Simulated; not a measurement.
# A convergence test on InAgTe2 (I-42d): wavefunction cutoff

Wanted: the cheapest wavefunction cutoff that holds the PBE gap of InAgTe2 (I-42d).

Calculated with an electronic-structure code; DFT, PBE, plane waves, PAW; PAW set soft_1.

### Step 1. Starting point

Symmetry: I-42d, No. 122, tetragonal system. Conventional cell: a = 6.467 Å, b = 6.467 Å, c = 12.633 Å, α = 90.00°, β = 90.00°, γ = 90.00°. Nearest to In lie 4 Te at 2.74 Å. Nearest to Ag lie 4 Te at 2.82 Å. Te has 2 In at 2.74 Å and 2 Ag at 2.82 Å nearest. Farther neighbours and most contacts between anions are not listed.

The cell and positions come from the Crystallography Open Database and are kept as given unless a step says otherwise. Spin-orbit coupling is left out unless a step names it.

### Step 2. Wavefunction cutoff: 190 eV

The input, input.yaml:

```yaml
crystal:
  lattice:
    - [-3.2336, 3.2336, 6.31655]
    - [3.2336, -3.2336, 6.31655]
    - [3.2336, 3.2336, -6.31655]
  atoms:
    - { symbol: In, position: [0.5, 0.5, 0.0] }
    - { symbol: In, position: [0.25, 0.75, 0.5] }
    - { symbol: Ag, position: [0.0, 0.0, 0.0] }
    - { symbol: Ag, position: [0.75, 0.25, 0.5] }
    - { symbol: Te, position: [0.375, 0.3868, 0.5118] }
    - { symbol: Te, position: [0.6132, 0.125, 0.9882] }
    - { symbol: Te, position: [0.875, 0.8632, 0.4882] }
    - { symbol: Te, position: [0.1368, 0.625, 0.0118] }
kpoints:
  mp_grid: { grid: [6, 6, 6] }
  band_path:
    path:
      - [0.0, 0.0, 0.0]
      - [0.0, 0.0, 0.5]
      - [0.25, 0.25, 0.25]
      - [0.0, 0.5, 0.0]
      - [0.5, 0.5, -0.5]
      - [0.31551681, 0.68448319, -0.31551681]
      - [-0.31551681, 0.31551681, 0.31551681]
      - [-0.13103361, 0.13103361, 0.5]
    npoints: 1
hamiltonian:
  xc: pbe
  pseudopotentials: { kind: paw, paw: { folder: soft_1 } }
scf:
  occupations: { method: fermi_dirac, width: 0.02 }
  n_extra_bands: 6
  max_iter: 80
output:
  eigenvalues: true
basis:
  ecutwfc: 190.0
```

Launch:

```
$ dft run input.yaml --threads 3 --pin off --max-ram 92160MiB --backend cuda --events-out ev --progress --plain --runs-dir out --devices 1 --max-vram 13GiB
```

Numbers of over 12 decimals in the logs are rounded to 6 here.

What it wrote:

```text
Warning: basis.ecutwfc = 190 eV is below the records' recommended 420 eV, and the density's cutoff is lower with it unless basis.ecutrho_ratio is high enough to keep the records' density cutoff: compare with a run at a higher cutoff
scf.n_extra_bands = 6 over 64 filled bands (N_el = 128.0): the run solves 70 bands
GPUs: using 1 of 1 available (devices: 1).
Engine: dft, x86_64-unknown-linux-gnu
Pseudopotentials: kind: paw
Pseudopotential: In, paw, valence charge 13, recommended cutoff 420 eV (normal), soft_1/In.paw
Pseudopotential: Ag, paw, valence charge 19, recommended cutoff 420 eV (normal), soft_1/Ag.paw
Pseudopotential: Te, paw, valence charge 16, recommended cutoff 420 eV (normal), soft_1/Te.paw
Functional definition: PBE
  parameter kappa = 0.804
  parameter beta = 0.066725
  exchange = pbe_x(kappa = kappa, mu = beta*pi^2/3)
  correlation = pbe_c(beta = beta)
device memory: the entry about to start is reckoned to put 2.8 GiB on a device that reports 33.8 GiB free (of which the cap on the GPU budget leaves the run 13.0 GiB)
GPU FFT provider: cuFFT
GPU libraries: cuBLAS 13.8.2, cuFFT 12.4.0, cuSOLVER 12.3.4
Crystal: 8 atoms, lattice volume = 264.188 Å³
Basis set: ecut = 190 eV, 1567 PW (Γ)
Bands: 70, of which v1, the nominal top of the filled ones, is band 64 counted from 1 (63 counted from 0)
Symmetry: 8 space group operations
Space group: I-42d (ITA 122), of the structure as read, at distance tolerance 6.4e-5 Å
k-points: 30 of 216 (time reversal used)
Non-local potential: In, projectors of the file, l = 0: 2, l = 1: 2, l = 2: 2, l = 3: 1
Non-local potential: Ag, projectors of the file, l = 0: 3, l = 1: 2, l = 2: 2, l = 3: 1
Non-local potential: Te, projectors of the file, l = 0: 2, l = 1: 2, l = 2: 2, l = 3: 1
PAW form: soft (Blöchl's): semilocal exchange-correlation on the pseudo side does not see the compensation charge
PAW one-centre angular grid: In, 590 points (default); XC on 64 Gauss nodes
PAW one-centre angular grid: Ag, 590 points (default); XC on 64 Gauss nodes
PAW one-centre angular grid: Te, 590 points (default); XC on 64 Gauss nodes
Initial density: superposition of atomic densities (chi_scale 0.1, normalization cell, long waves kept (reshape's long-wave potential 0.01 eV rms))
Initial wavefunctions: pseudopotential atomic-orbital guess
GPU buffer pool allocated for 46656 grid points (all kernels)
GPU transforms: local potential and band sums: pruned to the plane-wave sphere, on 36×36×36
Functional: x = pbe(κ = 0.804, μ = 0.219515), c = pbe(β = 0.066725)
SCF iter   1: F=—  HF=-54229.985601 eV  |F-HF|=—  |Δ(HF+E_count)|=         —  Δρ=9.04e-2  dr2=1.44e1  ethr=3.10e-3  ⟨swp⟩=6.0  Hψ=8083  notcnv=0
preconditioner: auto → Resta (q_TF=auto, 2.418 Å⁻¹)  ε∞=4.9  [insulator: Δε(μ)=0.110 eV  Ē_g=9.803 eV  σ=0.020 eV  W_gap=0.81  n_scr=68 (ndim 8)  ℏωp=19.4 eV  f_vac=0.095  D(μ)=0.15/eV (n_scr^D=0)  ε∞_Penn≈4.9]
SCF iter   2: F=—  HF=-54221.927048 eV  |F-HF|=—  |Δ(HF+E_count)|=    8.06e0  Δρ=2.39e-2  dr2=8.28e-1  ethr=3.10e-3  ⟨swp⟩=2.6  Hψ=4679  notcnv=0  defer=30
SCF iter   3: F=—  HF=-54221.505381 eV  |F-HF|=—  |Δ(HF+E_count)|=   4.22e-1  Δρ=7.72e-3  dr2=1.51e-1  ethr=6.47e-4  ⟨swp⟩=2.8  Hψ=4449  notcnv=0  defer=30
SCF iter   4: F=—  HF=-54221.507170 eV  |F-HF|=—  |Δ(HF+E_count)|=   1.79e-3  Δρ=2.15e-3  dr2=2.51e-2  ethr=1.18e-4  ⟨swp⟩=2.2  Hψ=2998  notcnv=0  defer=30
SCF iter   5: F=—  HF=-54221.505891 eV  |F-HF|=—  |Δ(HF+E_count)|=   1.28e-3  Δρ=5.35e-4  dr2=1.24e-3  ethr=1.96e-5  ⟨swp⟩=2.0  Hψ=3001  notcnv=0  defer=30
SCF iter   6: F=—  HF=-54221.505381 eV  |F-HF|=—  |Δ(HF+E_count)|=   5.09e-4  Δρ=1.41e-4  dr2=8.41e-5  ethr=9.67e-7  ⟨swp⟩=2.0  Hψ=3187  notcnv=0  defer=30
SCF iter   7: F=—  HF=-54221.507025 eV  |F-HF|=—  |Δ(HF+E_count)|=   1.64e-3  Δρ=4.29e-5  dr2=6.11e-6  ethr=6.57e-8  ⟨swp⟩=2.0  Hψ=3181  notcnv=0  defer=30
SCF iter   8: F=—  HF=-54221.507038 eV  |F-HF|=—  |Δ(HF+E_count)|=   1.33e-5  Δρ=9.90e-6  dr2=3.10e-7  ethr=4.78e-9  ⟨swp⟩=2.0  Hψ=3151  notcnv=0  defer=30
SCF iter   9: F=-54221.507039 eV  HF=-54221.507039 eV  |F-HF|=3.27e-8  |Δ(HF+E_count)|=   9.51e-7  Δρ=2.01e-6  dr2=1.71e-8  ethr=7.81e-11  ⟨swp⟩=9.5  Hψ=6710  notcnv=0
SCF 1 converged in 9 iterations: F = -54221.507039 eV  dr2 = 1.71e-8
[...]
device memory: the entry about to start is reckoned to put 2.7 GiB on a device that reports 33.4 GiB free (of which the cap on the GPU budget leaves the run 13.0 GiB)
NSCF: frozen V_eff on 8 k-points
SCF converged after 9 iterations
Free energy (F): -54221.507039 eV
Harris-Foulkes:  -54221.507039 eV  (|F-HF|=3.27e-8)
Internal energy: -54221.507034 eV  (E = F + TS)
E sigma→0 (E₀):  -54221.507036 eV
Entropy (-TS):   -0.000006 eV (-0.001 meV/atom)
Fermi energy:    7.698866 eV
--- Per-component energies (eV) ---
  E_band       = -2177.832987
  E_kinetic    = 2301.536880
  E_local      = -16388.998314  (includes V_loc(G=0)·N_el)
  E_nonlocal   = 853.309451
  E_hartree    = 7635.778481
  E_xc         = -1136.052271
  E_vxc        = -1041.547935  (∫ρ·V_xc dr)
  E_paw        = -34976.458240  (= ΣΔE_a)
  E_vpaw       = -3173.736059  (= ΣTr[D̂ρ^β])
  E_aug_tail   = 0.042838  (compensation charges beyond the density's cutoff)
  E_ewald      = -12510.665858
  E_smearing   = -0.000006  (= −TS)
  E_closure    = -0.000000  (closes the sum)
  Σ components = -54221.507039   (vs F -54221.507039, Δ=0.00e0)
--- Band table (eV; the first three rows and the last of 30) ---
  k-point 0: bands = [... 60 lower, 5.8336, 7.4297, 7.4297, 7.5743, 7.8226, 9.9303, 9.9796, 11.4515, ... 2 higher]
  k-point 1: bands = [... 60 lower, 6.0059, 6.2827, 7.2350, 7.4175, 8.8928, 9.9629, 10.6999, 11.0333, ... 2 higher]
  k-point 2: bands = [... 60 lower, 6.3335, 6.3773, 6.7942, 7.2201, 9.2641, 9.5788, 10.6158, 10.6907, ... 2 higher]
  k-point 29: bands = [... 60 lower, 6.3338, 6.3338, 6.6737, 6.6737, 9.5455, 9.5455, 9.9639, 9.9639, ... 2 higher]
```

Wall time 4.7 s (1 × NVIDIA H100 80GB HBM3 (shared by 6 runs) with 3 threads of AMD EPYC 7R13 (Zen 3), shared host); peak memory 0.93 GiB; 5 s of CPU time.

Numbers from this step:

```yaml
gap: 0.2484 eV
valence_top_at: Γ
conduction_bottom_at: Γ
least_direct_gap: 0.2484 eV
```

The gap is direct, at Γ.

### Step 3. Wavefunction cutoff: 290 eV

input.yaml, as its differences from that of step 2:

```diff
@@ -31,3 +31,3 @@
 scf:
-  occupations: { method: fermi_dirac, width: 0.02 }
+  occupations: { method: fixed }
   n_extra_bands: 6
@@ -37,2 +37,2 @@
 basis:
-  ecutwfc: 190.0
+  ecutwfc: 290.0
```

What it wrote:

```text
[...]
GPUs: using 1 of 1 available (devices: 1).
[...]
GPU FFT provider: cuFFT
GPU libraries: cuBLAS 13.8.2, cuFFT 12.4.0, cuSOLVER 12.3.4
Crystal: 8 atoms, lattice volume = 264.188 Å³
Basis set: ecut = 290 eV, 2921 PW (Γ)
Bands: 70, of which v1, the nominal top of the filled ones, is band 64 counted from 1 (63 counted from 0)
[... 1 set-up line as in the run before ...]
[...]
--- Band table (eV; the first three rows and the last of 30) ---
  k-point 0: bands = [... 60 lower, 5.8404, 7.5496, 7.5496, 7.6459, 8.0620, 9.8316, 9.9592, 11.2723, ... 2 higher]
  k-point 1: bands = [... 60 lower, 6.0890, 6.3764, 7.2656, 7.4743, 9.0040, 9.9577, 10.6736, 10.9864, ... 2 higher]
  k-point 2: bands = [... 60 lower, 6.3470, 6.4105, 6.8849, 7.2797, 9.3506, 9.6396, 10.5728, 10.7070, ... 2 higher]
  k-point 29: bands = [... 60 lower, 6.3537, 6.3537, 6.7207, 6.7207, 9.5804, 9.5804, 9.8802, 9.8802, ... 2 higher]
[key lines of the parts left out:]
SCF converged after 8 iterations
Free energy (F): -54298.452646 eV
Fermi energy:    7.645879 eV
```

The job ended after 6.6 s (1 × NVIDIA H100 80GB HBM3 (shared by 6 runs) with 3 threads; peak memory 0.93 GiB).

This step gave:

- gap: 0.4161 eV
- valence top at: Γ
- conduction bottom at: Γ
- least direct gap: 0.4161 eV

The gap is 0.416 eV, +0.168 eV from the run before at this level.

### Step 4. Wavefunction cutoff: 420 eV (the default)

input.yaml, the sections that differ from step 3:

```yaml
kpoints:
  mp_grid: { grid: [6, 6, 6] }
  band_path:
    path:
      - [[0.0, 0.0, 0.0], [0.0, 0.0, 0.5], [0.25, 0.25, 0.25], [0.0, 0.5, 0.0], [0.0, 0.0, 0.0], [0.5, 0.5, -0.5], [0.31551681, 0.68448319, -0.31551681]]
      - [[-0.31551681, 0.31551681, 0.31551681], [0.0, 0.0, 0.0]]
      - [[0.0, 0.0, 0.5], [-0.13103361, 0.13103361, 0.5]]
      - [[0.5, 0.5, -0.13103361], [0.5, 0.5, -0.5]]
    npoints: 10
scf:
  occupations: { method: fermi_dirac, width: 0.02 }
  n_extra_bands: 6
output:
  eigenvalues: true
  write_density: true
  write_potential: true
  elf: true
  volumetric_format: npy
# crystal, hamiltonian: as in step 3
# basis: removed
```

What it wrote:

```text
[...]
GPUs: using 1 of 1 available (devices: 1).
[...]
GPU FFT provider: cuFFT
GPU libraries: cuBLAS 13.8.2, cuFFT 12.4.0, cuSOLVER 12.3.4
Crystal: 8 atoms, lattice volume = 264.188 Å³
Basis set: ecut = 420 eV, 5149 PW (Γ)
Bands: 70, of which v1, the nominal top of the filled ones, is band 64 counted from 1 (63 counted from 0)
[... 1 set-up line as in the run before ...]
[...]
--- Band table (eV; the first three rows and the last of 30) ---
  k-point 0: bands = [... 60 lower, 5.8424, 7.5491, 7.5491, 7.6478, 8.0663, 9.8329, 9.9589, 11.2616, ... 2 higher]
  k-point 1: bands = [... 60 lower, 6.0932, 6.3804, 7.2682, 7.4747, 9.0064, 9.9587, 10.6724, 10.9830, ... 2 higher]
  k-point 2: bands = [... 60 lower, 6.3493, 6.4129, 6.8893, 7.2795, 9.3534, 9.6405, 10.5691, 10.7018, ... 2 higher]
  k-point 29: bands = [... 60 lower, 6.3582, 6.3582, 6.7245, 6.7245, 9.5822, 9.5822, 9.8807, 9.8807, ... 2 higher]
[key lines of the parts left out:]
SCF converged after 9 iterations
Free energy (F): -54299.244436 eV
Fermi energy:    7.857388 eV
```

Elapsed: 9.8 s, on 1 × NVIDIA H100 80GB HBM3 (shared by 6 runs) with 3 threads; peak memory 1.2 GiB; 18 s of CPU time.

Numbers from this step:

* gap: 0.4186 eV
* valence top at: Γ
* conduction bottom at: Γ
* least direct gap: 0.4186 eV

The gap is 0.419 eV, +0.002 eV from the run before at this level.

### Step 5. Wavefunction cutoff: 630 eV

input.yaml, the sections that differ from step 4:

```yaml
kpoints:
  mp_grid: { grid: [6, 6, 6] }
  band_path:
    path:
      - [0.0, 0.0, 0.0]
      - [0.0, 0.0, 0.5]
      - [0.25, 0.25, 0.25]
      - [0.0, 0.5, 0.0]
      - [0.5, 0.5, -0.5]
      - [0.31551681, 0.68448319, -0.31551681]
      - [-0.31551681, 0.31551681, 0.31551681]
      - [-0.13103361, 0.13103361, 0.5]
    npoints: 1
scf:
  occupations: { method: fixed }
  n_extra_bands: 6
  max_iter: 80
output:
  eigenvalues: true
basis:
  ecutwfc: 630.0
# crystal, hamiltonian: as in step 4
```

What it wrote:

```text
[...]
GPUs: using 1 of 1 available (devices: 1).
[...]
GPU FFT provider: cuFFT
GPU libraries: cuBLAS 13.8.2, cuFFT 12.4.0, cuSOLVER 12.3.4
Crystal: 8 atoms, lattice volume = 264.188 Å³
Basis set: ecut = 630 eV, 9453 PW (Γ)
Bands: 70, of which v1, the nominal top of the filled ones, is band 64 counted from 1 (63 counted from 0)
[... 1 set-up line as in the run before ...]
[...]
--- Band table (eV; the first three rows and the last of 30) ---
  k-point 0: bands = [... 60 lower, 5.8420, 7.5486, 7.5486, 7.6473, 8.0663, 9.8324, 9.9585, 11.2611, ... 2 higher]
  k-point 1: bands = [... 60 lower, 6.0927, 6.3800, 7.2677, 7.4741, 9.0062, 9.9582, 10.6719, 10.9826, ... 2 higher]
  k-point 2: bands = [... 60 lower, 6.3489, 6.4124, 6.8888, 7.2790, 9.3532, 9.6401, 10.5688, 10.7015, ... 2 higher]
  k-point 29: bands = [... 60 lower, 6.3576, 6.3576, 6.7240, 6.7240, 9.5818, 9.5818, 9.8802, 9.8802, ... 2 higher]
[key lines of the parts left out:]
SCF converged after 9 iterations
Free energy (F): -54299.256224 eV
Fermi energy:    7.647257 eV
```

Wall time 6.5 s (1 × NVIDIA H100 80GB HBM3 (shared by 6 runs) with 3 threads); peak memory 1.1 GiB.

This step gave:

| Item | Value |
| --- | --- |
| gap | 0.4191 eV |
| valence top at | Γ |
| conduction bottom at | Γ |
| least direct gap | 0.4191 eV |

The gap is 0.419 eV, as in the run before at this level.

### Step 6. The series

Differences are against the last row; a negative gap means that bands overlap, and a run with a band path holds that path's time. Times are wall times on 1 × NVIDIA H100 80GB HBM3 (shared by 6 runs) with 3 threads of AMD EPYC 7R13 (Zen 3), shared host, good to a factor of about two.

| wavefunction cutoff | gap (eV) | direct gap (eV) | gap error (eV) | energy error (meV/atom) | irreducible k | time |
| --- | --- | --- | --- | --- | --- | --- |
| 190 eV | 0.248 | 0.248 | −0.171 | +9718.6 | 30 | 4.7 s |
| 290 eV | 0.416 | 0.416 | −0.003 | +100.4 | 30 | 6.6 s |
| 420 eV | 0.419 | 0.419 | −0.0005 | +1.5 | 30 | 9.8 s |
| 630 eV | 0.419 | 0.419 | +0.000 | +0.0 | 30 | 6.5 s |

### Step 7. Results

| Quantity | Value |
| --- | --- |
| 190 eV | 0.248 eV |
| 290 eV | 0.416 eV |
| 420 eV | 0.419 eV |
| 630 eV | 0.419 eV |

The gap holds to 0.02 eV from 290 eV on. At 190 eV the gap is off by −0.171 eV and the energy by +9719 meV/atom.

[Paths, hosts, dates, memory and timing lines, banners, echoed tables and standing remarks are left out of the program output.]

[Logs are printed without paths, hosts, clocks, repeated set-up lines and the standing remarks that a program may print on its own settings, such as how far it seeks lower states.]

[Runs of the session that timed out or met a known fault of the program may be left out.]

[Cells called generated may have been cut or substituted from an entry of the Crystallography Open Database or the Materials Project.]

[Hosts, paths, dates, database ids (printed as entryN), source tags and the programs' standing remarks are cut or masked in the printed files.]
